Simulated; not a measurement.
**Preparing Cs2S (Pnma) as a host crystal**

Aim: the runs on the perfect crystal Cs2S (Pnma) that a defect calculation needs first.

Method: plane-wave PAW DFT, LDA; single point of the host's primitive cell on a dense mesh, in the first sound run; inputs show where later runs differ.

### Step 1. The structure

The structure is orthorhombic, space group Pnma (No. 62). Conventional cell: a = 8.243 Å, b = 5.186 Å, c = 10.108 Å, α = 90.00°, β = 90.00°, γ = 90.00°. Nearest to Cs lie 5 S at 3.39 to 3.86 Å and 2 Cs at 3.87 Å. Nearest to Cs lie 4 S at 3.28 to 3.36 Å. Nearest to S lie 9 Cs at 3.28 to 3.86 Å. Farther neighbours and most contacts between anions are not listed.

### Step 2. Primitive cell on a dense mesh

A dense mesh gives the host's converged energy, against which the supercell's sampling is tested.

Input file dense/input.yaml:

```yaml
crystal:
  lattice:
    - [8.2428209635, 0.0, 0.0]
    - [0.0, 5.1862888745, 0.0]
    - [0.0, 0.0, 10.1080325868]
  atoms:
    - { symbol: Cs, position: [0.4705477464, 0.75, 0.3248253601] }
    - { symbol: Cs, position: [0.5294522536, 0.25, 0.6751746399] }
    - { symbol: Cs, position: [0.9705477464, 0.75, 0.1751746399] }
    - { symbol: Cs, position: [0.0294522536, 0.25, 0.8248253601] }
    - { symbol: Cs, position: [0.3536154438, 0.75, 0.9276789093] }
    - { symbol: Cs, position: [0.6463845562, 0.25, 0.0723210907] }
    - { symbol: Cs, position: [0.8536154438, 0.75, 0.5723210907] }
    - { symbol: Cs, position: [0.1463845562, 0.25, 0.4276789093] }
    - { symbol: S, position: [0.2578892933, 0.75, 0.6123920438] }
    - { symbol: S, position: [0.7421107067, 0.25, 0.3876079562] }
    - { symbol: S, position: [0.7578892933, 0.75, 0.8876079562] }
    - { symbol: S, position: [0.2421107067, 0.25, 0.1123920438] }
basis:
  ecutwfc: 420
  xc_grid: 2
hamiltonian:
  xc: lda
kpoints:
  mp_grid: { grid: [4, 6, 3] }
scf:
  occupations: { method: fermi_dirac, width: 0.01 }
  max_iter: 80
```

Launch:

```bash
dft run input.yaml --threads 4 --pin off --max-ram 15073MiB --backend cpu --events-out ev --progress --plain --runs-dir out
```

Numbers of over 12 decimals in the logs are rounded to 6 here.

Output:

```text
Engine: dft, aarch64-unknown-linux-gnu
Pseudopotentials: kind: paw
Pseudopotential: Cs, paw, valence charge 9, recommended cutoff 420 eV (normal), Cs.paw
Pseudopotential: S, paw, valence charge 6, recommended cutoff 420 eV (normal), S.paw
Functional definition: SPW92
  exchange = slater_x
  correlation = pw_c
Crystal: 12 atoms, lattice volume = 432.115 Å³
Basis set: ecut = 420 eV, 8471 PW (Γ), exchange–correlation on 120×72×144 points (8 copies of the dense FFT grid, shifted against one another)
Bands: 60, of which v1, the nominal top of the filled ones, is band 48 counted from 1 (47 counted from 0)
Symmetry: 8 space group operations
Space group: Pnma (ITA 62), of the structure as read, at distance tolerance 7.6e-5 Å
k-points: 24 of 72
Non-local potential: Cs, projectors of the file, l = 0: 3, l = 1: 2, l = 2: 2, l = 3: 2
Non-local potential: S, projectors of the file, l = 0: 2, l = 1: 2, l = 2: 2
PAW form: soft (Blöchl's): semilocal exchange-correlation on the pseudo side does not see the compensation charge
PAW frozen core: Cs, regenerated for the run's functional, and the local potential with it (the file was generated under x = pbe(κ = 0.804, μ = 0.219515), c = pbe(β = 0.066725))
PAW frozen core: S, regenerated for the run's functional, and the local potential with it (the file was generated under x = pbe(κ = 0.804, μ = 0.219515), c = pbe(β = 0.066725))
PAW one-centre angular grid: Cs, 194 points (default); XC on 64 Gauss nodes
PAW one-centre angular grid: S, 110 points (default); XC on 64 Gauss nodes
Initial density: superposition of atomic densities (neutral atoms: chi_scale 0, normalization atom), corrected by the library's trained network
Initial wavefunctions: pseudopotential atomic-orbital guess
Functional: x = slater, c = lda
SCF iter   1: F=—  HF=-47530.682561 eV  |F-HF|=—  |Δ(HF+E_count)|=         —  Δρ=4.75e-3  dr2=1.65e-1  ethr=1.77e-3  ⟨swp⟩=13.4  Hψ=8774  notcnv=0  defer=2
preconditioner: auto → Resta (q_TF=auto, 2.123 Å⁻¹)  ε∞=3.7  [insulator: Δε(μ)=2.165 eV  Ē_g=9.754 eV  σ=0.010 eV  W_gap=1.00  n_scr=72 (ndim 8)  ℏωp=16.0 eV  f_vac=0.000  D(μ)=0.00/eV (n_scr^D=0)  ε∞_Penn≈3.7]
SCF iter   2: F=—  HF=-47530.642905 eV  |F-HF|=—  |Δ(HF+E_count)|=   3.97e-2  Δρ=2.26e-3  dr2=1.88e-2  ethr=1.72e-4  ⟨swp⟩=2.6  Hψ=2891  notcnv=0  defer=121
SCF iter   3: F=—  HF=-47530.638780 eV  |F-HF|=—  |Δ(HF+E_count)|=   4.13e-3  Δρ=7.78e-4  dr2=3.07e-3  ethr=1.96e-5  ⟨swp⟩=2.0  Hψ=2248  notcnv=0  defer=61
automatic band count: iteration 3 solves 57 bands in place of 60: the levels show a gap, and the empty bands left out lie too high to hold charge; the band table lists the bands solved (type scf.n_extra_bands for more)
SCF iter   4: F=—  HF=-47530.638323 eV  |F-HF|=—  |Δ(HF+E_count)|=   4.57e-4  Δρ=1.07e-4  dr2=6.30e-5  ethr=3.20e-6  ⟨swp⟩=2.0  Hψ=1612  notcnv=0  defer=61
SCF iter   5: F=—  HF=-47530.638409 eV  |F-HF|=—  |Δ(HF+E_count)|=   8.60e-5  Δρ=2.15e-5  dr2=2.35e-6  ethr=6.56e-8  ⟨swp⟩=2.6  Hψ=2468  notcnv=0  defer=61
SCF iter   6: F=-47530.638411 eV  HF=-47530.638411 eV  |F-HF|=1.02e-8  |Δ(HF+E_count)|=   1.48e-6  Δρ=2.96e-6  dr2=5.29e-8  ethr=4.50e-10  ⟨swp⟩=2.1  Hψ=2620  notcnv=0
SCF 1 converged in 6 iterations: F = -47530.638411 eV  dr2 = 5.29e-8
  greatest PAW one-centre occupation: 0.929 electrons in one spin orbital (limit 2), on the Cs atom at site 7 (counted from 0), in its partial waves of l = 0
SCF converged after 6 iterations
Free energy (F): -47530.638411 eV
Harris-Foulkes:  -47530.638411 eV  (|F-HF|=1.02e-8)
Internal energy: -47530.638411 eV  (E = F + TS)
E sigma→0 (E₀):  -47530.638411 eV
Fermi energy:    6.880783 eV
--- Per-component energies (eV) ---
  E_band       = -271.253277
  E_kinetic    = 1580.868909
  E_local      = -1995.109760  (includes V_loc(G=0)·N_el)
  E_nonlocal   = 378.766440
  E_hartree    = 674.611534
  E_xc         = -1777.850654
  E_vxc        = -1377.541674  (∫ρ·V_xc dr)
  E_paw        = -41498.618026  (= ΣΔE_a)
  E_vpaw       = -207.462287  (= ΣTr[D̂ρ^β])
  E_aug_tail   = -0.000004  (compensation charges beyond the density's cutoff)
  E_ewald      = -4896.084089
  E_core_change = 2.777240  (= ΣΔE_core)
  E_smearing   = -0.000000  (= −TS)
  E_closure    = -0.000000  (closes the sum)
  Σ components = -47530.638411   (vs F -47530.638411, Δ=0.00e0)
```

Run time: 7.8 s. Hardware: 4 threads of Arm Neoverse V1, shared host; peak memory 1.2 GiB.

The column dr2 measures how far the density is from self-consistency, as an energy; F and HF (Harris–Foulkes) agree once it is small.

### Step 3. Self-consistent run

This step: plane-wave PAW DFT, LDA; single point of the defect-free supercell, a test of its k-points.

System of this step: Cs2S (Pnma). The cell holds 96 atoms: 64 Cs and 32 S. Cell: a = 16.486 Å, b = 13.249 Å, c = 20.216 Å, α = 90.0°, β = 90.0°, γ = 51.5°.

Input file pristine.sampling/input.yaml:

```yaml
crystal:
  lattice:
    - [16.485641927, 0.0, 0.0]
    - [8.2428209635, 10.3725777489, 0.0]
    - [0.0, 0.0, 20.2160651735]
  atoms:
    - { symbol: Cs, position: [0.0477738732, 0.375, 0.16241268] }
    - { symbol: Cs, position: [0.2977738732, 0.875, 0.16241268] }
    - { symbol: Cs, position: [0.2022261268, 0.125, 0.33758732] }
    - { symbol: Cs, position: [0.4522261268, 0.625, 0.33758732] }
    - { symbol: Cs, position: [0.0477738732, 0.875, 0.08758732] }
    - { symbol: Cs, position: [0.2977738732, 0.375, 0.08758732] }
    - { symbol: Cs, position: [0.2022261268, 0.625, 0.41241268] }
    - { symbol: Cs, position: [0.4522261268, 0.125, 0.41241268] }
    - { symbol: Cs, position: [0.2393077219, 0.875, 0.4638394546] }
    - { symbol: Cs, position: [0.4893077219, 0.375, 0.4638394546] }
    - { symbol: Cs, position: [0.0106922781, 0.625, 0.0361605453] }
    - { symbol: Cs, position: [0.2606922781, 0.125, 0.0361605453] }
    - { symbol: Cs, position: [0.2393077219, 0.375, 0.2861605454] }
    - { symbol: Cs, position: [0.4893077219, 0.875, 0.2861605454] }
    - { symbol: Cs, position: [0.0106922781, 0.125, 0.2138394546] }
    - { symbol: Cs, position: [0.2606922781, 0.625, 0.2138394546] }
    - { symbol: S, position: [0.1914446466, 0.875, 0.3061960219] }
    - { symbol: S, position: [0.4414446466, 0.375, 0.3061960219] }
    - { symbol: S, position: [0.0585553534, 0.625, 0.1938039781] }
    - { symbol: S, position: [0.3085553534, 0.125, 0.1938039781] }
    - { symbol: S, position: [0.1914446466, 0.375, 0.4438039781] }
    - { symbol: S, position: [0.4414446466, 0.875, 0.4438039781] }
    - { symbol: S, position: [0.0585553534, 0.125, 0.0561960219] }
    - { symbol: S, position: [0.3085553534, 0.625, 0.0561960219] }
    - { symbol: Cs, position: [0.0477738732, 0.375, 0.66241268] }
    - { symbol: Cs, position: [0.2977738732, 0.875, 0.66241268] }
    - { symbol: Cs, position: [0.2022261268, 0.125, 0.83758732] }
    - { symbol: Cs, position: [0.4522261268, 0.625, 0.83758732] }
    - { symbol: Cs, position: [0.0477738732, 0.875, 0.58758732] }
    - { symbol: Cs, position: [0.2977738732, 0.375, 0.58758732] }
[... 60 atom lines left out ...]
    - { symbol: S, position: [0.5585553533, 0.625, 0.6938039781] }
    - { symbol: S, position: [0.8085553534, 0.125, 0.6938039781] }
    - { symbol: S, position: [0.6914446466, 0.375, 0.9438039781] }
    - { symbol: S, position: [0.9414446466, 0.875, 0.9438039781] }
    - { symbol: S, position: [0.5585553533, 0.125, 0.5561960219] }
    - { symbol: S, position: [0.8085553534, 0.625, 0.5561960219] }
basis:
  ecutwfc: 420
  xc_grid: 2
hamiltonian:
  xc: lda
kpoints:
  mp_grid: { grid: [1, 1, 1] }
scf:
  occupations: { method: fermi_dirac, width: 0.01 }
  max_iter: 80
```

Output:

```text
[...]
Crystal: 96 atoms, lattice volume = 3456.919 Å³
Basis set: ecut = 420 eV, 67587 PW (Γ), exchange–correlation on 240×180×288 points (8 copies of the dense FFT grid, shifted against one another)
Bands: 480, of which v1, the nominal top of the filled ones, is band 384 counted from 1 (383 counted from 0)
Symmetry: 64 space group operations
[...]
k-points: 1
[...]
SCF iter   1: F=—  HF=-380244.853546 eV  |F-HF|=—  |Δ(HF+E_count)|=         —  Δρ=4.61e-3  dr2=1.19e0  ethr=1.77e-3  ⟨swp⟩=11.0  Hψ=2866  notcnv=0  defer=31
[...]
SCF iter   6: F=-380244.531264 eV  HF=-380244.531264 eV  |F-HF|=7.39e-9  |Δ(HF+E_count)|=   9.37e-6  Δρ=3.23e-6  dr2=4.89e-7  ethr=1.30e-10  ⟨swp⟩=1.0  Hψ=1221  notcnv=0
SCF 1 converged in 6 iterations: F = -380244.531264 eV  dr2 = 4.89e-7
[...]
SCF converged after 6 iterations
Free energy (F): -380244.531264 eV
[...]
Internal energy: -380244.531264 eV  (E = F + TS)
E sigma→0 (E₀):  -380244.531264 eV
Fermi energy:    6.885894 eV
[...]
```

The job ended after 42 s (4 threads; peak memory 4.1 GiB; 2.7 min of CPU time).

This step gave:

```
energy over dense mesh : 0.006000 eV/atom
```

(Part 1 of 3 ends here.)

[Logs are printed without paths, hosts, clocks, repeated set-up lines and the standing remarks that a program may print on its own settings, such as how far it seeks lower states.]

[Hosts, paths, dates, database ids (printed as entryN), source tags and the programs' standing remarks are cut or masked in the printed files.]

[Runs of the host that timed out are not shown.]

[For some hosts the program warned that the k-mesh of the response run may be too coarse for force constants and the static dielectric constant; such warnings are not always shown.]

[The program warned that the k-mesh of a response run behind this text may be too coarse: force constants, and the static dielectric constant and all else formed from them, are not shown converged.]
